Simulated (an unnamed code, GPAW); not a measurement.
## Ca3SnS (model structure): optical spectrum from first principles

Aim: the dielectric function of Ca3SnS (model structure), and the optical constants that follow from it. The cell was made here by substitution or stacking, whether or not such a phase is known. It was built so: All O replaced by S and Pb replaced by Sn in the Pm-3m structure of Ca3PbO. The cell is first relaxed with the unnamed code.

Calculated with GPAW 26.7.0; DFT, revPBE, plane-wave PAW (GPAW data sets), scalar-relativistic, RPA, optical limit.

This is a report of a sequence of runs, with most program output left out.

## 1. The structure

It takes space group Pm-3m (No. 221, cubic). Conventional cell: a = 5.036 Å, b = 5.036 Å, c = 5.036 Å, α = 90.00°, β = 90.00°, γ = 90.00°. Sn has 12 Ca at 3.56 Å nearest. Nearest to Ca lie 2 S at 2.52 Å. S has 6 Ca at 2.52 Å nearest. All O replaced by S and Pb replaced by Sn in the Pm-3m structure of Ca3PbO. Farther neighbours and most contacts between anions are not listed.

Structure file:

```cif
data_structure
_symmetry_space_group_name_H-M 'Pm-3m'
_symmetry_Int_Tables_number 221
_cell_length_a 5.0356
_cell_length_b 5.0356
_cell_length_c 5.0356
_cell_angle_alpha 90.000
_cell_angle_beta 90.000
_cell_angle_gamma 90.000
_cell_volume 127.69
loop_
_atom_site_label
_atom_site_type_symbol
_atom_site_symmetry_multiplicity
_atom_site_Wyckoff_symbol
_atom_site_fract_x
_atom_site_fract_y
_atom_site_fract_z
_atom_site_occupancy
Sn1 Sn 1 a 0.00000 0.00000 0.00000 1
Ca1 Ca 3 c 0.50000 0.50000 0.00000 1
S1 S 1 b 0.50000 0.50000 0.50000 1
```

## 2. Relaxation

Spectra hang on bond lengths, so the cell is first brought to its minimum.

This step: DFT, revPBE, plane-wave PAW, default files, scalar-relativistic, relaxation (unnamed code).

input.yaml

```yaml
crystal:
  lattice:
    - [5.03564, 0.0, 0.0]
    - [0.0, 5.03564, 0.0]
    - [0.0, 0.0, 5.03564]
  atoms:
    - { symbol: Sn, position: [0.0, 0.0, 0.0] }
    - { symbol: Ca, position: [0.5, 0.5, 0.0] }
    - { symbol: Ca, position: [0.5, 0.0, 0.5] }
    - { symbol: Ca, position: [0.0, 0.5, 0.5] }
    - { symbol: S, position: [0.5, 0.5, 0.5] }
kpoints:
  mp_grid: { grid: [5, 5, 5] }
scf:
  occupations: { method: fermi_dirac, width: 0.05 }
hamiltonian:
  xc: revpbe
output:
  forces: true
  stress: true
relax:
  f_tol: 0.02
  max_steps: 50
  cell: {}
```

Started as:

```console
$ dft run input.yaml --threads 1 --pin off --max-ram 4096MiB --backend cpu --events-out ev --progress --plain --runs-dir out
```

The job ended after 11 s (1 thread of Arm Neoverse V2, shared host; peak memory 0.39 GiB).

Relaxation path:

| step | energy less that of the first step (eV) | largest force component (eV/Å) | pressure (GPa) | volume (Å³) |
| --- | --- | --- | --- | --- |
| 1 | 0.0000 | 0.0000 | 10.04 | 127.69 |
| 2 | -0.6645 | 0.0000 | 1.77 | 147.29 |
| 3 | -0.6975 | 0.0000 | 0.40 | 152.29 |
| 4 | -0.6994 | 0.0000 | 0.03 | 153.83 |
| 5* | -0.7014 | 0.0000 | 0.03 | 153.83 |

Relaxation steps marked * repeat the geometry before them on a plane-wave basis chosen anew for their cell, so energy and pressure can jump there.

Forces are held to the 48 operations that the run works with; a distortion that breaks them can't arise in this run.

| conventional cell, symmetrised | before | after | change |
| --- | --- | --- | --- |
| a (Å) | 5.036 | 5.358 | +6.4 % |
| b (Å) | 5.036 | 5.358 | +6.4 % |
| c (Å) | 5.036 | 5.358 | +6.4 % |
| volume (Å³/atom) | 25.54 | 30.77 | +20.5 % |

Final coordinates:

```cif
data_structure
_symmetry_space_group_name_H-M 'P 1'
_symmetry_Int_Tables_number 1
_cell_length_a 5.3581
_cell_length_b 5.3581
_cell_length_c 5.3581
_cell_angle_alpha 90.000
_cell_angle_beta 90.000
_cell_angle_gamma 90.000
_cell_volume 153.83
loop_
_atom_site_label
_atom_site_type_symbol
_atom_site_fract_x
_atom_site_fract_y
_atom_site_fract_z
_atom_site_occupancy
Sn1 Sn 0.00000 0.00000 0.00000 1
Ca2 Ca 0.50000 0.50000 0.00000 1
Ca3 Ca 0.50000 0.00000 0.50000 1
Ca4 Ca 0.00000 0.50000 0.50000 1
S5 S 0.50000 0.50000 0.50000 1
```

The relaxation ends with a pressure of 0.03 GPa.

## 3. Ground state

First the ground state: is it a metal or has it a gap?

This step: DFT, revPBE, plane-wave PAW (GPAW data sets), scalar-relativistic, ground state (GPAW 26.7.0).

gs.py

```python
from ase import Atoms
from ase.dft.bandgap import bandgap
from gpaw import GPAW, PW, FermiDirac

atoms = Atoms(['Sn', 'Ca', 'Ca', 'Ca', 'S'],
              cell=[[5.35810286, 0.00000000, 0.00000000],
                    [0.00000000, 5.35810286, 0.00000000],
                    [0.00000000, 0.00000000, 5.35810286]],
              scaled_positions=[[0.00000000, 1.00000000, 1.00000000],
                                [0.50000000, 0.50000000, 0.00000000],
                                [0.50000000, 0.00000000, 0.50000000],
                                [1.00000000, 0.50000000, 0.50000000],
                                [0.50000000, 0.50000000, 0.50000000]],
              pbc=[True, True, True])
atoms.calc = GPAW(mode=PW(500), xc='revPBE', kpts={'size': (4, 4, 4), 'gamma': True},
                  occupations=FermiDirac(0.05), maxiter=150, txt='gs.txt')
print('energy (eV)', atoms.get_potential_energy())
print('Fermi level (eV)', atoms.calc.get_fermi_level())
print('valence electrons', atoms.calc.get_number_of_electrons())
print('gap (eV)', bandgap(atoms.calc, output=None)[0])
print('direct gap (eV)', bandgap(atoms.calc, direct=True, output=None)[0])
atoms.calc.write('gs.gpw')
```

Started as:

```console
$ OMP_NUM_THREADS=1 python gs.py
```

Read-outs, printed or worked out from the files:

| Quantity | Value |
| --- | --- |
| energy | -18.55 eV |
| Fermi energy | 5.330 eV |
| electrons | 50 |

The gap, 0.09 eV, is so small that the occupations stay smeared, and the carriers that the smearing makes get a Drude term.

## 4. Bands for the response

The response needs many more empty bands than the density does.

This step: DFT, revPBE, plane-wave PAW (GPAW data sets), scalar-relativistic, bands at fixed density (GPAW 26.7.0).

nscf.py

```python
from ase.dft.bandgap import bandgap
from gpaw import GPAW, FermiDirac

calc = GPAW('gs.gpw').fixed_density(kpts={'size': (6, 6, 6), 'gamma': True}, nbands=81, convergence={'bands': 75},
                                    occupations=FermiDirac(0.05), txt='nscf.txt')
print('gap (eV)', bandgap(calc, output=None)[0])
print('direct gap (eV)', bandgap(calc, direct=True, output=None)[0])
print('top band over the Fermi level (eV)', min(calc.get_eigenvalues(kpt=k)[74] for k in range(len(calc.get_ibz_k_points()))) - calc.get_fermi_level())
calc.write('full.gpw', mode='all')
```

Started as:

```console
$ OMP_NUM_THREADS=1 python nscf.py
```

## 5. Dielectric function, RPA

Local fields let the induced charge screen the field inside the cell, which as a rule lowers ε, most along directions where the density is uneven.

This step: DFT, revPBE, plane-wave PAW (GPAW data sets), scalar-relativistic, RPA, optical limit (GPAW 26.7.0).

df.py

```python
from gpaw.response.df import DielectricFunction

df = DielectricFunction('full.gpw', frequencies={'type': 'nonlinear', 'domega0': 0.03, 'omega2': 8},
                        ecut=50,
                        eta=0.2,
                        nbands=75,
                        rate=0.1,
                        txt='df.txt')
for direction in ['x']:
    df.get_dielectric_function(xc='RPA', direction=direction, filename=f'df_{direction}.csv')
```

Started as:

```console
$ OMP_NUM_THREADS=1 python df.py
```

Read-outs, printed or worked out from the files:

```
centre of weight of the strongest loss peak in the window : 12.16 eV
```

Some rows of df_x.csv (energy; Re and Im without local fields; Re and Im with them):

```text
0.000000, 81.344559, 0.000000, 77.048563, 0.000000
0.460735, 16.128331, 17.783815, 13.068724, 16.770873
0.943989, 11.323394, 16.349215, 8.791309, 14.488930
1.451455, 10.833662, 13.614640, 8.411482, 10.612419
1.984998, 4.887049, 15.732259, 4.685447, 12.128450
2.546682, 1.065574, 13.507975, 2.115494, 9.266424
3.138794, -4.857880, 9.212803, -0.796337, 9.959966
3.763875, -2.523745, 4.564463, -1.522290, 5.587441
4.424758, -0.694935, 3.129923, -0.918111, 3.950416
5.124608, -0.716409, 3.394161, -1.354957, 3.865225
5.866977, -0.305677, 2.568279, -0.724180, 2.252392
6.655862, -0.080794, 2.484627, 0.024801, 2.005107
7.495775, 0.084739, 2.774315, 0.460801, 2.253683
8.391833, -0.405345, 1.891348, -0.270780, 1.901622
9.349861, -0.523416, 1.108577, -0.505731, 1.096216
10.376517, -0.113143, 0.906419, -0.072951, 0.828101
11.479449, -0.114419, 0.526676, -0.156697, 0.622526
12.667487, 0.409553, 0.388452, 0.264150, 0.297193
13.950874, 0.494488, 0.456640, 0.462681, 0.305065
15.341572, 0.511222, 0.339208, 0.594298, 0.228316
16.853625, 0.615693, 0.151969, 0.688262, 0.256334
```

Sum at mesh points, not converged in k. Table of Im ε, E ∥ x by photon energy; read off at these points:

photon energy (eV), Im ε, E ∥ x and a bar:
```
      1.0       13.8 ##############################
      1.8       12.5 ###########################
      2.0       12.1 ##########################
      3.0       10.2 ######################
      4.0        5.1 ###########
      5.0        4.1 #########
      6.0        2.1 ####
      7.0        2.0 ####
      8.0        2.1 ####
      9.0        1.5 ###
     10.0        0.9 #
     11.0        0.8 #
     12.0        0.4 
     13.0        0.3 
     14.0        0.3 
     15.0        0.2 
     16.0        0.3 
     17.0        0.2
```

Values under 1 per cm are given as 1; sum at mesh points, not converged in k. Table of absorption coefficient, E ∥ x by photon energy:

| photon energy (eV) | absorption coefficient, E ∥ x (1/cm) |
| --- | --- |
| 0.492 | 95902 |
| 1.010 | 2.0e5 |
| 1.486 | 2.5e5 |
| 1.985 | 4.1e5 |
| 2.508 | 5.0e5 |
| 3.018 | 6.8e5 |
| 3.510 | 7.5e5 |
| 3.980 | 7.3e5 |
| 4.516 | 7.0e5 |
| 4.981 | 8.1e5 |
| 5.515 | 8.0e5 |
| 6.021 | 7.3e5 |
| 6.494 | 6.5e5 |
| 6.985 | 6.9e5 |
| 7.496 | 7.3e5 |
| 8.026 | 9.1e5 |
| 8.516 | 9.2e5 |
| 9.023 | 9.9e5 |
| 9.483 | 8.4e5 |
| 10.026 | 7.8e5 |
| 10.519 | 7.2e5 |
| 11.029 | 7.6e5 |
| 11.479 | 7.4e5 |
| 12.023 | 4.9e5 |
| 12.504 | 3.6e5 |
| 13.000 | 3.2e5 |
| 13.512 | 3.2e5 |
| 14.040 | 3.1e5 |
| 14.493 | 2.8e5 |
| 14.960 | 2.4e5 |
| 15.536 | 2.2e5 |
| 16.031 | 2.5e5 |
| 16.541 | 2.5e5 |
| 16.959 | 2.5e5 |
| 17.496 | 2.5e5 |

The loss function −Im 1/ε at q → 0, E ∥ x has structure finer than the step of the table below, so its rows give means over 1 eV, whole bins alone (the curve runs from 0.305 to 17.8 eV). Peaks (eV: height): 12.1: 2.86.

Sum at mesh points, not converged in k. The loss function −Im 1/ε at q → 0, E ∥ x by energy loss; means over each step:

| energy loss (eV) | loss function −Im 1/ε at q → 0, E ∥ x |
| --- | --- |
| 1 | 0.0513 |
| 2 | 0.0739 |
| 3 | 0.104 |
| 4 | 0.187 |
| 5 | 0.247 |
| 6 | 0.438 |
| 7 | 0.500 |
| 8 | 0.451 |
| 9 | 0.588 |
| 10 | 1.03 |
| 11 | 1.25 |
| 12 | 2.36 |
| 13 | 1.53 |
| 14 | 1.02 |
| 15 | 0.677 |
| 16 | 0.488 |
| 17 | 0.433 |

The reflectivity at normal incidence, E ∥ x has structure finer than the step of the table below, so its rows give means over 0.5 eV, whole bins alone (the curve runs from 0.305 to 17.8 eV). Peaks (eV: height): 3.26: 45.1, 5.27: 38.3, 9.09: 32.7, 11.63: 26.1.

Sum at mesh points, not converged in k. The reflectivity at normal incidence, E ∥ x by photon energy; means over each step:

| photon energy (eV) | reflectivity at normal incidence, E ∥ x (%) |
| --- | --- |
| 1.0 | 41.3 |
| 1.5 | 38.2 |
| 2.0 | 40.5 |
| 2.5 | 38.5 |
| 3.0 | 41.8 |
| 3.5 | 43.1 |
| 4.0 | 38.4 |
| 4.5 | 33.4 |
| 5.0 | 35.0 |
| 5.5 | 35.7 |
| 6.0 | 28.7 |
| 6.5 | 20.8 |
| 7.0 | 18.6 |
| 7.5 | 18.2 |
| 8.0 | 24.7 |
| 8.5 | 24.7 |
| 9.0 | 31.7 |
| 9.5 | 27.9 |
| 10.0 | 25.2 |
| 10.5 | 19.4 |
| 11.0 | 21.8 |
| 11.5 | 24.7 |
| 12.0 | 21.5 |
| 12.5 | 12.0 |
| 13.0 | 7.12 |
| 13.5 | 5.43 |
| 14.0 | 4.34 |
| 14.5 | 3.72 |
| 15.0 | 2.68 |
| 15.5 | 1.85 |
| 16.0 | 1.50 |
| 16.5 | 1.38 |
| 17.0 | 1.24 |
| 17.5 | 0.984 |

Sum at mesh points, not converged in k. The Im ε, E ∥ x by photon energy; read off at these points:

| photon energy (eV) | without local fields | with local fields |
| --- | --- | --- |
| 0.50 | 16.9 | 15.9 |
| 1.00 | 15.7 | 13.8 |
| 1.50 | 14.2 | 11.0 |
| 1.80 | 16.2 | 12.5 |
| 2.00 | 15.7 | 12.1 |
| 2.50 | 13.5 | 9.44 |
| 3.00 | 11.1 | 10.2 |
| 3.50 | 5.49 | 6.81 |
| 4.00 | 3.94 | 5.13 |
| 4.50 | 3.23 | 3.95 |
| 5.00 | 3.58 | 4.11 |
| 5.50 | 2.87 | 2.65 |
| 6.00 | 2.52 | 2.14 |
| 6.50 | 2.48 | 1.91 |
| 7.00 | 2.36 | 1.96 |
| 7.50 | 2.78 | 2.26 |
| 8.00 | 2.06 | 2.13 |
| 8.50 | 1.96 | 1.96 |
| 9.00 | 1.45 | 1.49 |
| 9.50 | 1.07 | 1.05 |
| 10.00 | 0.899 | 0.876 |
| 10.50 | 0.928 | 0.866 |
| 11.00 | 0.767 | 0.788 |
| 11.50 | 0.515 | 0.608 |
| 12.00 | 0.364 | 0.362 |
| 12.50 | 0.365 | 0.309 |
| 13.00 | 0.474 | 0.310 |
| 13.50 | 0.450 | 0.315 |
| 14.00 | 0.462 | 0.307 |
| 14.50 | 0.444 | 0.277 |
| 15.00 | 0.373 | 0.239 |
| 15.50 | 0.342 | 0.224 |
| 16.00 | 0.335 | 0.256 |
| 16.50 | 0.184 | 0.252 |
| 17.00 | 0.154 | 0.237 |
| 17.50 | 0.132 | 0.244 |

At chosen wavelengths:

| wavelength (nm) | n | k | R (%) | 1/α |
| --- | --- | --- | --- | --- |
| 1064 | 3.22 | 1.752 | 38.3 | 48 nm |
| 800 | 3.35 | 1.706 | 38.7 | 37 nm |
| 405 | 2.26 | 2.256 | 42.5 | 14 nm |
| 365 | 1.70 | 2.213 | 44.2 | 13 nm |
| 308 | 1.41 | 1.805 | 37.8 | 14 nm |
| 248 | 1.27 | 1.618 | 34.6 | 12 nm |
| 193 | 0.94 | 0.997 | 20.9 | 15 nm |

In reflection the computed colour is grey: x = 0.317, y = 0.335, luminous reflectivity 40 %.

## 6. Outcome

```
centre of weight of the strongest loss peak in the window, first axis : 12.2 eV
```

In words: At this level (revPBE, RPA) Ca3SnS is a semimetal or has a tiny gap, with few carriers whose number hangs on mesh and smearing,. The mesh is too coarse to trust the carriers' weight, the reflectivity or the colour to better than tens of per cent. The cell grew by 20.5 % in volume. In reflection the computed colour is grey: x = 0.317, y = 0.335, luminous reflectivity 40 %. The carriers' damping of 0.1 eV is typed, not computed; it shapes the response at the lowest energies. Spin-orbit coupling is left out although heavy atoms are present. The curves end at 18 eV, about where the summed bands run out. The cell grew by 20 % in the relaxation, which can come from the guessed start or, where layers or molecules are weakly bound, from the missing dispersion term; a larger cell lowers ε. The gap is so small that the smearing puts carriers across it; at a true gap they would be absent, and excitons are missing too. GPAW's carrier term has the form −ωp²/(ω + i·rate)², which damps like twice the rate and fails at low energy, so the curves leave the lowest energies out. The sum runs over mesh points 0.20 Å⁻¹ apart with no interpolation, so peaks are partly noise of the mesh, and the Drude plasma energy, a sum over the Fermi surface, isn't converged.

[Machine, clock and banner lines and Python warnings are left out of the logs.]

[Logs are printed without paths, hosts, clocks, repeated set-up lines and the standing remarks that a program may print on its own settings, such as how far it seeks lower states.]

[Hosts, paths, dates, database ids (printed as entryN), source tags and the programs' standing remarks are cut or masked in the printed files.]
